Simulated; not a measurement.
# LaHg (Pm-3m): Grüneisen parameters, part 2 of 2

Wanted: mode Grüneisen parameters of LaHg (Pm-3m).

DFT PBEsol, scalar-relativistic, plane waves, PAW; PAW set soft_1.

So far, highest frequency on the path or at a solved wavevector (cm⁻¹): step 2 (phonons on a q mesh) 108; step 4 (phonons at the other volume, volume ratio 0.97) 114.

## (5) Relaxing at another volume, volume ratio 1.03

The volume is scaled by 1.03 and held; symmetry leaves nothing to relax, so this is a single point. The modes can then be followed against volume.

input.yaml

```yaml
crystal:
  lattice:
    - [3.8743734759, 0.0, 0.0]
    - [0.0, 3.8743734759, 0.0]
    - [0.0, 0.0, 3.8743734759]
  atoms:
    - { symbol: La, position: [0.5, 0.5, 0.5] }
    - { symbol: Hg, position: [0.0, 0.0, 0.0] }
kpoints:
  mp_grid: { grid: [12, 12, 12] }
hamiltonian:
  xc: pbesol
  pseudopotentials: { kind: paw, paw: { folder: soft_1 }, xc_functional: pbe }
scf:
  occupations: { method: methfessel_paxton, width: 0.2 }
output:
  forces: true
  stress: true
  eigenvalues: true
```

On the command line:

```bash
dft run input.yaml --threads 4 --pin off --max-ram 10240MiB --backend cpu --events-out ev --progress --plain --runs-dir out
```

Numbers of over 12 decimals in the logs are rounded to 6 here.

Log:

```text
[...]
Crystal: 2 atoms, lattice volume = 58.157 Å³
Basis set: ecut = 420 eV, 1141 PW (Γ), exchange–correlation on 54×54×54 points (8 copies of the dense FFT grid, shifted against one another)
Bands: 20, of which v1, the nominal top of the filled ones, is band 16 counted from 1 (15 counted from 0)
Symmetry: 48 space group operations
[...]
k-points: 84 of 1728
[...]
k-point 0: bands = [... 12 lower, 6.1725, 6.2852, 13.2290, 13.2290, 14.6722, 14.6722, 14.6722, 14.7758, ... 4 higher]
  k-point 1: bands = [... 12 lower, 6.1749, 6.3917, 13.2215, 13.2609, 14.6109, 14.6645, 14.6645, 14.7710, ... 4 higher]
  k-point 2: bands = [... 12 lower, 6.1815, 6.6993, 13.2007, 13.2181, 14.4725, 14.6327, 14.6327, 14.7581, ... 4 higher]
  k-point 83: bands = [... 12 lower, 6.5087, 10.4804, 11.1664, 11.1664, 11.1664, 14.8026, 14.8026, 14.8026, ... 4 higher]
[key lines of the parts left out:]
SCF converged after 9 iterations
Free energy (F): -19832.525855 eV
Fermi energy:    13.286598 eV
P = ⅓ Tr σ = -1.6041 GPa (-16.041 kbar)
```

The job ended after 1.3 s (4 threads of AMD EPYC 9R14 (Zen 4), shared host; peak memory 0.49 GiB).

This step gave:

- pressure: -1.604 GPa
- volume per atom: 29.08 Å³

The run ends at a pressure of -1.60 GPa.

## (6) Phonons at the other volume, volume ratio 1.03

The phonons are repeated at this volume on the same k and q meshes.

Changes to input.yaml since step 5:

```diff
@@ -16,4 +16,11 @@
 output:
-  forces: true
-  stress: true
   eigenvalues: true
+phonons:
+  method: dfpt
+  qmesh: [4, 4, 4]
+  temperatures: { t_max: 1000, t_step: 50 }
+  qpath:
+    path:
+      - [[0.0, 0.0, 0.0], [0.0, 0.5, 0.0], [0.5, 0.5, 0.0], [0.0, 0.0, 0.0], [0.5, 0.5, 0.5], [0.0, 0.5, 0.0]]
+      - [[0.5, 0.5, 0.5], [0.5, 0.5, 0.0]]
+    npoints: 10
```

Log:

```text
[...]
Crystal: 2 atoms, lattice volume = 58.157 Å³
Basis set: ecut = 420 eV, 1141 PW (Γ), exchange–correlation on 54×54×54 points (8 copies of the dense FFT grid, shifted against one another)
Bands: 20, of which v1, the nominal top of the filled ones, is band 16 counted from 1 (15 counted from 0)
Symmetry: 48 space group operations
k-points: 84 of 1728
[...]
k-point 83: bands = [... 12 lower, 6.5087, 10.4804, 11.1664, 11.1664, 11.1664, 14.8024, 14.8024, 14.8024, ... 12 higher]
[...]
ASR residual: 6.401e-5 → 0.000e0 eV/Å²; symmetrization residual: 2.920e-5 eV/Å²
  ASR residual per site (eV/Å²): 4.85e-5 6.40e-5
  Γ frequencies (cm⁻¹): 0.00 0.00 0.00 73.90 73.90 73.90
--- Phonons (arbitrary-q DFPT): 10 irreducible q on the 4×4×4 mesh ---
[...]
interpolated dispersion: 62 rows × 6 modes
[...]
[key lines of the parts left out:]
SCF converged after 12 iterations
Free energy (F): -19832.525855 eV
Fermi energy:    13.286588 eV
```

It took 5.8 min on 4 threads; peak memory 3.6 GiB.

Numbers from this step:

* sum-rule residual before enforcement: 6.40e-5 eV/Å²
* lowest frequency on the path: -18.08 cm⁻¹
* highest frequency on the path or at a solved wavevector: 102.8 cm⁻¹
* highest optical mode at the zone centre (no LO-TO term): 73.9 cm⁻¹
* lowest optical zone-centre mode: 73.9 cm⁻¹
* lowest mode on the q mesh (acoustic modes at Γ apart): -18.08 cm⁻¹

Frequencies (cm⁻¹) solved at each irreducible wavevector; negative means imaginary. Frequencies by wavevector, by row:

| q in reciprocal lattice units | star | mode 1 | mode 2 | mode 3 | mode 4 | mode 5 | mode 6 |
| --- | --- | --- | --- | --- | --- | --- | --- |
| 0 0 0 | 1 | 0 | 0 | 0 | 73.9 | 73.9 | 73.9 |
| 0 0 0.25 | 6 | 31.2 | 31.2 | 45.2 | 71.4 | 71.4 | 79.7 |
| 0 0 -0.5 | 3 | 49.4 | 49.4 | 60.2 | 67.3 | 67.3 | 84.5 |
| 0 0.25 0.25 | 12 | 17.6 | 37.9 | 52.2 | 65.9 | 80.5 | 81.7 |
| 0 0.25 -0.5 | 12 | 29.5 | 36.2 | 50.4 | 58.6 | 87.4 | 93.6 |
| 0 -0.5 -0.5 | 3 | -18.1 | -18.1 | 47.6 | 52.2 | 96.9 | 96.9 |
| 0.25 0.25 0.25 | 8 | 37.1 | 37.1 | 41.5 | 81.6 | 81.6 | 82 |
| 0.25 0.25 -0.5 | 12 | 20.2 | 39.6 | 49 | 80.8 | 83.7 | 95.5 |
| 0.25 -0.5 -0.5 | 6 | 34.2 | 34.2 | 52.3 | 70.9 | 100.5 | 100.5 |
| -0.5 -0.5 -0.5 | 1 | 52.4 | 52.4 | 52.4 | 102.8 | 102.8 | 102.8 |

The highest optical mode at the zone centre (no LO-TO term) is 73.9 cm⁻¹, -6.7 cm⁻¹ against the base run.

## (7) Grüneisen parameters

The Grüneisen parameter of a mode is minus the logarithmic change of its frequency with volume, −d ln ω / d ln V; weighted by heat capacity it gives the expansion.

Numbers from this step:

* bulk modulus: 58 GPa

The phonon branches at the labelled points (cm⁻¹):

| point | branch 1 | branch 2 | branch 3 | branch 4 | branch 5 | branch 6 |
| --- | --- | --- | --- | --- | --- | --- |
| Γ | 0 | 0 | 0 | 81 | 81 | 81 |
| halfway | 33 | 33 | 48 | 78 | 78 | 86 |
| X | 54 | 54 | 64 | 72 | 72 | 90 |
| halfway | 29 | 37 | 54 | 63 | 94 | 100 |
| M | -25 | -25 | 52 | 58 | 104 | 104 |
| halfway | 15 | 41 | 56 | 72 | 86 | 89 |
| Γ | 0 | 0 | 0 | 81 | 81 | 81 |
| halfway | 39 | 39 | 44 | 88 | 88 | 88 |
| R | 57 | 57 | 57 | 108 | 108 | 108 |
| halfway | 19 | 41 | 54 | 86 | 91 | 102 |
| X | 54 | 54 | 64 | 72 | 72 | 90 |
| jump to R | 57 | 57 | 57 | 108 | 108 | 108 |
| halfway | 35 | 35 | 57 | 75 | 107 | 107 |
| M | -25 | -25 | 52 | 58 | 104 | 104 |

The same for volume x 0.97:

| point | branch 1 | branch 2 | branch 3 | branch 4 | branch 5 | branch 6 |
| --- | --- | --- | --- | --- | --- | --- |
| Γ | 0 | 0 | 0 | 88 | 88 | 88 |
| X | 58 | 58 | 69 | 76 | 76 | 96 |
| M | -32 | -32 | 56 | 63 | 111 | 111 |
| Γ | 0 | 0 | 0 | 88 | 88 | 88 |
| R | 62 | 62 | 62 | 113 | 113 | 113 |
| X | 58 | 58 | 69 | 76 | 76 | 96 |
| R | 62 | 62 | 62 | 113 | 113 | 113 |
| M | -32 | -32 | 56 | 63 | 111 | 111 |

The same for volume x 1.03:

| point | branch 1 | branch 2 | branch 3 | branch 4 | branch 5 | branch 6 |
| --- | --- | --- | --- | --- | --- | --- |
| Γ | 0 | 0 | 0 | 74 | 74 | 74 |
| X | 49 | 49 | 60 | 67 | 67 | 84 |
| M | -18 | -18 | 48 | 52 | 97 | 97 |
| Γ | 0 | 0 | 0 | 74 | 74 | 74 |
| R | 52 | 52 | 52 | 103 | 103 | 103 |
| X | 49 | 49 | 60 | 67 | 67 | 84 |
| R | 52 | 52 | 52 | 103 | 103 | 103 |
| M | -18 | -18 | 48 | 52 | 97 | 97 |

The first set of phonon branches as a text plot (rows in cm⁻¹):

```
    111 |                                     ***         **
    105 |           ******                  **  *****     * *****
     98 |          ***   **                *     **  **
     92 |      *****       **            **        **  *** *
     86 |   ***   *          **        **           ***     *
     80 |****                 **********             ***
     74 |    *****           **      **                ***   *
     68 |         **       **
     62 |      ***  **   **                              *    *
     56 |    ** *********    **      ***    *********************
     50 |   *  *  *   *******  *           *     *     **  *   **
     44 |     *    *       **       *   *** *     ** ***    *
     38 |    *     *      *  *          *         * *
     32 |  **       *         * *      * ***          *      *
     26 |                      *     **            *
     20 | **        **   *      ** *                **
     14 |**                  ****   *
      8 |*                 **    * *                          *
      2 |                         *
     -4 |
    -11 |            **   *
    -17 |               **                                     *
    -23 |             ***                                       *
    -29 |
         Γ      X      M          Γ            R        X|R     M
```

## (8) Results

| Quantity | Value |
| --- | --- |
| bulk modulus | 58 GPa |

No expansion is given, because modes are imaginary at one volume or more. The highest optical mode at Γ goes from 88 to 74 cm⁻¹ as the cell grows, a Grüneisen parameter of 2.83. Branches are matched by rank, so values near crossings are rough. With no gap, or one that is small against the smearing, the frequencies hang on the k mesh and the smearing, most of all near Kohn anomalies. The phonon runs are without spin polarisation, although the cell has an odd electron count. Spin-orbit coupling is left out, which can matter for the heavy elements here. The PAW files were made for PBE and serve the other functionals too.

[Logs are printed without paths, hosts, clocks, repeated set-up lines and the standing remarks that a program may print on its own settings, such as how far it seeks lower states.]

[Hosts, paths, dates, database ids (printed as entryN), source tags and the programs' standing remarks are cut or masked in the printed files.]
